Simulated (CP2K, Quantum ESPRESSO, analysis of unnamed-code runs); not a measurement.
# Zn_Li in LiF (Fm-3m): how far do the levels depend on the basis and the functional? (CP2K)

We place the charge-transition levels of Zn_Li in LiF (Fm-3m) with atom-centred orbitals, then repeat the energies at other levels of method to see what holds. Model: a cell of 64 host atoms with 1 Li taken out and 1 Zn put in.

Calculated with CP2K 2026.2; CP2K Gaussian and plane waves DFT, PBEsol, SR-DZVP basis, GTH potentials; charged supercells in a uniform background, point-charge correction with alignment at far sites; energies and band edges count from a defect-free reference that was run again at each level.

## 1. The structure

The cell holds 64 atoms: 31 Li, 32 F and 1 Zn. Its edges and angles: a = 8.167 Å, b = 8.167 Å, c = 8.167 Å, α = 90.0°, β = 90.0°, γ = 90.0°. It derives from LiF (space group Fm-3m). Nearest the centre at fractional (0.498, 0.498, 0.499): Zn57 at 0.00 Å, F46 at 2.01 Å, F63 at 2.02 Å, F61 at 2.02 Å, F53 at 2.02 Å, F31 at 2.02 Å, F62 at 2.02 Å, Li58 at 2.85 Å.

The host's dielectric constants go in as inputs: 2.08 for the electrons alone, 9.41 with the ions, from a response run on this crystal (DFPT, PBEsol, Quantum ESPRESSO) at that run's own cell.

The cell's shortest repeat is 8.2 Å.

The lattice is that of the generated start and is not relaxed at this level, so the cell is under some stress. The defect cells started from host positions that belonged to a slightly different cell and were relaxed from there (far atoms can keep part of that offset, which is not corrected); the defect-free reference was therefore run again, with its atoms relaxed in this cell from the symmetric sites after random displacements of about 0.02 Å, and all energies, band edges, site potentials and the largest displacements by state count from it. The distances above are those of the first positions.

## 2. Band edges

Levels are counted from the valence top, which comes from the defect-free supercell, zone centre alone; the energy of the host comes from the defect-free supercell at the defects' own k-points, so that the host's part of the sampling error cancels.

The reference run again (same program, basis, grids and k-point as the defect cells; input and log not shown here) gives a total energy of -27618.511 eV, 0.357 eV below the mismatched cell, a highest filled level at -0.681 eV and a lowest empty one at 7.820 eV on its own zero.

The gap at this level is 8.50 eV.

Test of the sampling: at the zone centre alone the host's energy lies 3 meV an atom above its value on a dense mesh of the primitive cell, both taken in plane waves, close enough for the relaxations.

## 3. Relaxing each charge state

Each state starts from the atoms near the defect displaced at random, so that no symmetry of the ideal site is imposed. An odd electron count needs spin polarisation, and the total moment is held fixed to keep the state apart from its neighbours in spin. Charge 0 is shown in full.

Contents of defect.inp:

```
&GLOBAL
  PROJECT defect
  RUN_TYPE GEO_OPT
  PRINT_LEVEL LOW
&END GLOBAL
&FORCE_EVAL
  METHOD QS
  &DFT
    BASIS_SET_FILE_NAME BASIS_MOLOPT
    POTENTIAL_FILE_NAME GTH_POTENTIALS
    UKS T
    MULTIPLICITY 2
    &MGRID
      CUTOFF 500
      REL_CUTOFF 45
      NGRIDS 5
    &END MGRID
    &QS
      METHOD GPW
      EPS_DEFAULT 1.0E-10
      EXTRAPOLATION USE_PREV_P
    &END QS
    &SCF
      SCF_GUESS ATOMIC
      EPS_SCF 1.0E-5
      MAX_SCF 150
      ADDED_MOS 16 16
      CHOLESKY OFF
      EPS_EIGVAL 1.0E-7
      &DIAGONALIZATION ON
        ALGORITHM STANDARD
      &END DIAGONALIZATION
      &MIXING ON
        METHOD BROYDEN_MIXING
        ALPHA 0.2
        BETA 1.5
        NBUFFER 8
      &END MIXING
      &SMEAR ON
        METHOD FERMI_DIRAC
        ELECTRONIC_TEMPERATURE [K] 116.045
        FIXED_MAGNETIC_MOMENT 1
      &END SMEAR
    &END SCF
    &XC
      &XC_FUNCTIONAL
        &GGA_X_PBE_SOL
        &END GGA_X_PBE_SOL
        &GGA_C_PBE_SOL
        &END GGA_C_PBE_SOL
      &END XC_FUNCTIONAL
    &END XC
    &PRINT
      &KPOINTS ON
      &END KPOINTS
      &MULLIKEN ON
        &EACH
          QS_SCF 0
          GEO_OPT 0
          CELL_OPT 0
          MD 0
        &END EACH
        ADD_LAST NUMERIC
      &END MULLIKEN
      &MO ON
        ENERGIES T
        OCCUPATION_NUMBERS T
        &EACH
          QS_SCF 0
          GEO_OPT 0
          CELL_OPT 0
          MD 0
        &END EACH
        ADD_LAST NUMERIC
      &END MO
      &E_DENSITY_CUBE ON
        STRIDE 2 2 2
        &EACH
          QS_SCF 0
          GEO_OPT 0
          CELL_OPT 0
          MD 0
        &END EACH
        ADD_LAST NUMERIC
      &END E_DENSITY_CUBE
      &V_HARTREE_CUBE ON
        STRIDE 2 2 2
        &EACH
          QS_SCF 0
          GEO_OPT 0
          CELL_OPT 0
          MD 0
        &END EACH
        ADD_LAST NUMERIC
      &END V_HARTREE_CUBE
    &END PRINT
  &END DFT
  &SUBSYS
    &CELL
      A 8.1668544000 0.0000000000 0.0000000000
      B 0.0000000000 8.1668544000 0.0000000000
      C 0.0000000000 0.0000000000 8.1668544000
      PERIODIC XYZ
    &END CELL
    &COORD
      Li  0.0385457281 0.0376028531 0.0384184000
      Li  0.0402997281 2.0537058531 2.0546884000
      Li  2.0544267281 0.0387648531 2.0550274000
      Li  2.0551257281 2.0529908531 0.0386724000
      F   0.0379537281 0.0391098531 2.0545574000
      F   0.0379587281 2.0552528531 0.0385174000
      F   2.0541057281 0.0396088531 0.0383784000
      F   2.0745568905 2.0224907218 2.0227945990
      Li  0.0400837281 0.0386168531 4.0710524000
      Li  0.0395397281 2.0543608531 6.0867804000
      Li  2.0554257281 0.0385088531 6.0864784000
      Li  2.1020912257 2.0634686684 4.0584258147
      F   0.0380157281 0.0391998531 6.0866144000
      F   0.0380267281 2.0552488531 4.0705134000
      F   2.0539067281 0.0392198531 4.0704044000
      F   2.0571535228 2.0451485560 6.1354560840
      Li  0.0388637281 4.0688348531 0.0382994000
      Li  0.0384417281 6.0858048531 2.0554484000
      Li  2.0117685893 4.0841021350 2.0758753221
      Li  2.0551407281 6.0851048531 0.0383224000
      F   0.0379387281 4.0711458531 2.0545224000
      F   0.0379167281 6.0872778531 0.0384344000
      F   2.0539787281 4.0710788531 0.0384344000
      F   2.0560278091 6.0699138462 2.1013702812
      Li  0.0481178680 4.1131305914 4.0456272877
      Li  0.0388167281 6.0860198531 6.0858334000
      Li  2.0471308508 4.0817160448 6.0381748520
      Li  2.0293260627 6.0595832542 4.1044782220
      F   0.0379127281 4.0711098531 6.0866024000
      F   0.0380097281 6.0872218531 4.0705344000
      F   2.0166747615 4.0875250782 4.0995881308
      F   2.0449137897 6.0388705266 6.0953388373
      Li  4.0713957281 0.0380348531 0.0380434000
      Li  4.0235711609 2.0560526557 2.0357704676
      Li  6.0868087281 0.0383808531 2.0543214000
      Li  6.0875597281 2.0539128531 0.0382514000
      F   4.0700707281 0.0391018531 2.0546074000
      F   4.0700477281 2.0552018531 0.0383374000
      F   6.0860877281 0.0391208531 0.0384804000
      F   6.0464441160 2.0626071276 2.0842336533
      Li  4.0917276846 0.0365032136 4.1168149081
      Li  4.0834007260 2.0173195288 6.0558211073
      Li  6.0873107281 0.0387818531 6.0867204000
      Li  6.1237575483 2.0550309756 4.1053567648
      F   4.0699447281 0.0391358531 6.0865754000
      F   4.1097175881 2.0503515152 4.1006883060
      F   6.0864977281 0.0391288531 4.0705974000
      F   6.1311833849 2.0340563504 6.0822541469
      Li  4.0897713258 4.1005543147 0.0727381574
      Li  4.0353199718 6.0683747423 2.0854094725
      Li  6.0528812809 4.0832958069 2.0212239300
      Li  6.0875327281 6.0855148531 0.0388124000
      F   4.0257871564 4.0549232233 2.0377495043
      F   4.0700497281 6.0871518531 0.0384194000
      F   6.0860587281 4.0712208531 0.0384904000
      F   6.1024826821 6.0567070369 2.0185167614
      Zn  4.0685781253 4.0364703825 4.1083035997
      Li  4.0395072221 6.0580216260 6.0594834276
      Li  6.1102886014 4.0488982314 6.1252728626
      Li  6.0414201127 6.0779757111 4.0849998869
      F   4.1076431490 4.0580055806 6.1166593956
      F   4.0949128011 6.0593224828 4.1036501707
      F   6.1105579626 4.0898558456 4.0310878592
      F   6.0849241802 6.0761356766 6.1353518241
    &END COORD
    &KIND Li
      BASIS_SET DZVP-MOLOPT-SR-GTH-q3
      POTENTIAL GTH-PBE-q3
    &END KIND
    &KIND F
      BASIS_SET DZVP-MOLOPT-SR-GTH-q7
      POTENTIAL GTH-PBE-q7
    &END KIND
    &KIND Zn
      BASIS_SET DZVP-MOLOPT-SR-GTH-q12
      POTENTIAL GTH-PBE-q12
    &END KIND
    &PRINT
      &ATOMIC_COORDINATES ON
      &END ATOMIC_COORDINATES
      &CELL ON
      &END CELL
    &END PRINT
  &END SUBSYS
  &PRINT
    &FORCES ON
    &END FORCES
  &END PRINT
&END FORCE_EVAL
&MOTION
  &GEO_OPT
    OPTIMIZER BFGS
    MAX_ITER 80
    MAX_FORCE [eV*angstrom^-1] 0.04
    RMS_FORCE [eV*angstrom^-1] 0.04
    MAX_DR 5.0E-2
    RMS_DR 3.0E-2
  &END GEO_OPT
  &PRINT
    &TRAJECTORY ON
    &END TRAJECTORY
    &CELL ON
    &END CELL
    &FORCES ON
    &END FORCES
    &RESTART OFF
    &END RESTART
    &RESTART_HISTORY OFF
    &END RESTART_HISTORY
  &END PRINT
&END MOTION
```

Launch:

```console
OMP_NUM_THREADS=1 cp2k.psmp -i defect.inp -o defect.out
```

Numbers of over 12 decimals in the logs are rounded to 6 here.

Output:

```text
CP2K| version string:                                       CP2K version 2026.2
 CP2K| Input file name                                                defect.inp

[...]
GLOBAL| Basis set file name                                        BASIS_MOLOPT
 GLOBAL| Potential file name                                      GTH_POTENTIALS
[...]
GLOBAL| Project name                                                     defect
 GLOBAL| Run type                                                        GEO_OPT
[...]
GLOBAL| Total number of message passing processes                             1
 GLOBAL| Number of threads for this process                                    1
[...]
CELL| Volume [angstrom^3]:                                           544.708859
 CELL| Vector a [angstrom]:       8.167     0.000     0.000   |a| =     8.166854
 CELL| Vector b [angstrom]:       0.000     8.167     0.000   |b| =     8.166854
 CELL| Vector c [angstrom]:       0.000     0.000     8.167   |c| =     8.166854
 CELL| Angle (b,c), alpha [degree]:                                    90.000000
 CELL| Angle (a,c), beta  [degree]:                                    90.000000
 CELL| Angle (a,b), gamma [degree]:                                    90.000000
 CELL| Numerically orthorhombic:                                             YES
 CELL| Periodicity                                                           XYZ

[...]
TOTAL NUMBERS AND MAXIMUM NUMBERS

  Total number of            - Atomic kinds:                                   3
                             - Atoms:                                         64
                             - Shell sets:                                    64
                             - Shells:                                       291
                             - Primitive Cartesian functions:                321
                             - Cartesian basis functions:                    664
                             - Spherical basis functions:                    627

  Maximum angular momentum of- Orbital basis functions:                        3
                             - Local part of the GTH pseudopotential:          6
                             - Non-local part of the GTH pseudopotential:      4

 MODULE QUICKSTEP: ATOMIC COORDINATES IN ANGSTROM

   Atom Kind Element         X             Y             Z       Z(eff)     Mass
[... as in the input ...]

 SCF PARAMETERS         Density guess:                                    ATOMIC
                        --------------------------------------------------------
                        max_scf:                                             150
                        max_scf_history:                                       0
                        max_diis:                                              4
                        --------------------------------------------------------
                        eps_scf:                                        1.00E-05
                        eps_scf_history:                                0.00E+00
                        eps_diis:                                       1.00E-01
                        eps_eigval:                                     1.00E-07
                        --------------------------------------------------------
                        level_shift [a.u.]:                             0.000000
                        added MOs                                        16   16
                        --------------------------------------------------------
                        Mixing method:                            BROYDEN_MIXING
                                                charge density mixing in g-space
                        --------------------------------------------------------
                        Smear method:                                FERMI_DIRAC
                        Electronic temperature [K]:                        116.0
                        Electronic temperature [a.u.]:                  3.67E-04
                        Accuracy threshold:                             1.00E-10
                        Fixed magnetic moment set to:                        1.0
                        --------------------------------------------------------
                        No outer SCF

 BFGS| Use rational function optimization for step estimation:                NO
 BFGS| Use model Hessian for initial guess:                                  YES
 BFGS| Restart Hessian:                                                       NO
 BFGS| Trust radius:                                                       0.472

[...]
***                     STARTING GEOMETRY OPTIMIZATION                      ***
 ***                                   BFGS                                  ***
[...]
Extrapolation method: initial_guess

 Spin 1

 Number of electrons:                                                        165
 Number of occupied orbitals:                                                165
 Number of molecular orbitals:                                               181

 Spin 2

 Number of electrons:                                                        164
 Number of occupied orbitals:                                                164
[...]
***                    GEOMETRY OPTIMIZATION COMPLETED                      ***
[...]
write_final_structure: Optimization converged, writing XYZ file gladly:
  defect-FINAL-1_25.xyz

 write_final_structure: Optimization converged, writing CIF file gladly:
  defect-FINAL-1_25.cif

 write_final_structure: Done!

                    Reevaluating energy at the minimum

 Extrapolation method: previous_p

 Spin 1

 Number of electrons:                                                        165
 Number of occupied orbitals:                                                165
 Number of molecular orbitals:                                               181

 Spin 2

 Number of electrons:                                                        164
 Number of occupied orbitals:                                                164
 Number of molecular orbitals:                                               180

 Number of orbital functions:                                                627
 Number of independent orbital functions:                                    627

 SCF WAVEFUNCTION OPTIMIZATION

  Step     Update method    Convergence         Total energy    Change
  ------------------------------------------------------------------------------
     1 Broy./Diag. 0.20E+00     0.00003204     -1067.7386389684 -1.07E+03
     2 Broy./Diag. 0.20E+00     0.00000251     -1067.7386388500  1.18E-07

  *** SCF run converged in     2 steps ***

  Electronic density on regular grids:       -328.9999999818        0.0000000182
  Core density on regular grids:              328.9999999788       -0.0000000212
  Total charge density on r-space grids:       -0.0000000030
  Total charge density g-space grids:          -0.0000000030

  Overlap energy of the core charge distribution:               4.82e-12
  Self energy of the core charge distribution:              -2334.409259
  Core Hamiltonian energy:                                    616.788922
  Hartree energy:                                             863.396118
  Exchange-correlation energy:                               -213.514420
  Electronic entropic energy:                                  -0.000000
  Fermi energy:                                                 0.250731

  Total energy:                                             -1067.738639
  Total energy (extrapolated to T->0):                      -1067.738639

 MO| ALPHA EIGENVALUES AND OCCUPATION NUMBERS
 MO|
 MO|  Index      Eigenvalue [a.u.]        Eigenvalue [eV]             Occupation
 [... lower levels ...]
 MO|    156              -0.027653              -0.752475               1.000000
 MO|    157              -0.027473              -0.747568               1.000000
 MO|    158              -0.027340              -0.743946               1.000000
 MO|    159              -0.027253              -0.741584               1.000000
 MO|    160              -0.020527              -0.558571               1.000000
 MO|    161              -0.020463              -0.556822               1.000000
 MO|    162              -0.020408              -0.555319               1.000000
 MO|    163              -0.012007              -0.326722               1.000000
 MO|    164              -0.011145              -0.303270               1.000000
 MO|    165               0.192028               5.225345               1.000000
[...]
MO| Sum:                                                             165.000000
 MO| E(Fermi):            0.301280 a.u.          8.198258 eV
 MO| Band gap:            0.120970 a.u.          3.291761 eV

 MO| BETA EIGENVALUES AND OCCUPATION NUMBERS
 MO|
 MO|  Index      Eigenvalue [a.u.]        Eigenvalue [eV]             Occupation
 [... lower levels ...]
[...]
MO|    176               0.401755              10.932304               0.000000
 MO|    177               0.402116              10.942125               0.000000
 MO|    178               0.402606              10.955476               0.000000
 MO|    179               0.406088              11.050213               0.000000
 MO|    180               0.412718              11.230627               0.000000
 MO| Sum:                                                             164.000000
 MO| E(Fermi):            0.200181 a.u.          5.447209 eV
 MO| Band gap:            0.218683 a.u.          5.950674 eV

  Integrated spin density:                                          0.9999999999
  Integrated absolute spin density:                                 1.0483666808

 The sum of alpha and beta density is written in Cube    file format to the file:

 defect-ELECTRON_DENSITY-1_25.cube

 The spin density is written in Cube    file format to the file:

 defect-SPIN_DENSITY-1_25.cube

 !-----------------------------------------------------------------------------!
                     Mulliken Population Analysis

 #  Atom  Element  Kind  Atomic population (alpha,beta) Net charge  Spin moment
       1     Li       1         1.234359     1.163333     0.602309     0.071026
       2     Li       1         1.148660     1.162209     0.689131    -0.013550
       3     Li       1         1.150255     1.162420     0.687325    -0.012165
       4     Li       1         1.149323     1.162784     0.687893    -0.013461
       5     F        2         3.836542     3.837101    -0.673643    -0.000559
       6     F        2         3.836855     3.837450    -0.674305    -0.000595
       7     F        2         3.836539     3.837110    -0.673649    -0.000571
       8     F        2         3.834930     3.836781    -0.671711    -0.001851
       9     Li       1         1.134653     1.167216     0.698131    -0.032563
      10     Li       1         1.146735     1.162341     0.690923    -0.015606
[...]
60     Li       1         1.223307     1.164583     0.612110     0.058725
      61     F        2         3.795867     3.794589    -0.590456     0.001277
      62     F        2         3.798869     3.797499    -0.596369     0.001370
      63     F        2         3.796955     3.795790    -0.592744     0.001165
      64     F        2         3.834614     3.836561    -0.671175    -0.001947
 # Total charge and spin      165.000000   164.000000    -0.000000     1.000000

 !-----------------------------------------------------------------------------!

 ENERGY| Total FORCE_EVAL ( QS ) energy [hartree]          -1067.738639
```

It took 3.4 h on 1 thread of Arm Neoverse V1, shared host; peak memory 2 GiB.

The trajectory file begins after the first move, so step 0 below is not the start; the moves count from the displaced start. The last entry is the final structure solved once more.

(Part 1 of 2 ends here.)

[Logs are printed without paths, hosts, clocks, repeated set-up lines and the standing remarks that a program may print on its own settings, such as how far it seeks lower states.]

[Hosts, paths, dates, database ids (printed as entryN), source tags and the programs' standing remarks are cut or masked in the printed files.]

[For some hosts the program warned that the k-mesh of the response run may be too coarse for force constants and the static dielectric constant; such warnings are not shown here.]

[Charge tables in the logs are Mulliken or Hirshfeld populations, whose sizes and signs can differ; where basis functions stand at a vacancy, SIESTA counts their charge against the missing atom's valence.]

[In relaxation paths of CP2K, step 0 can be the structure after the first move, since the trajectory file begins there, and the last row can be the final structure solved once more.]

[This study's Quantum ESPRESSO runs used version 7.5.]
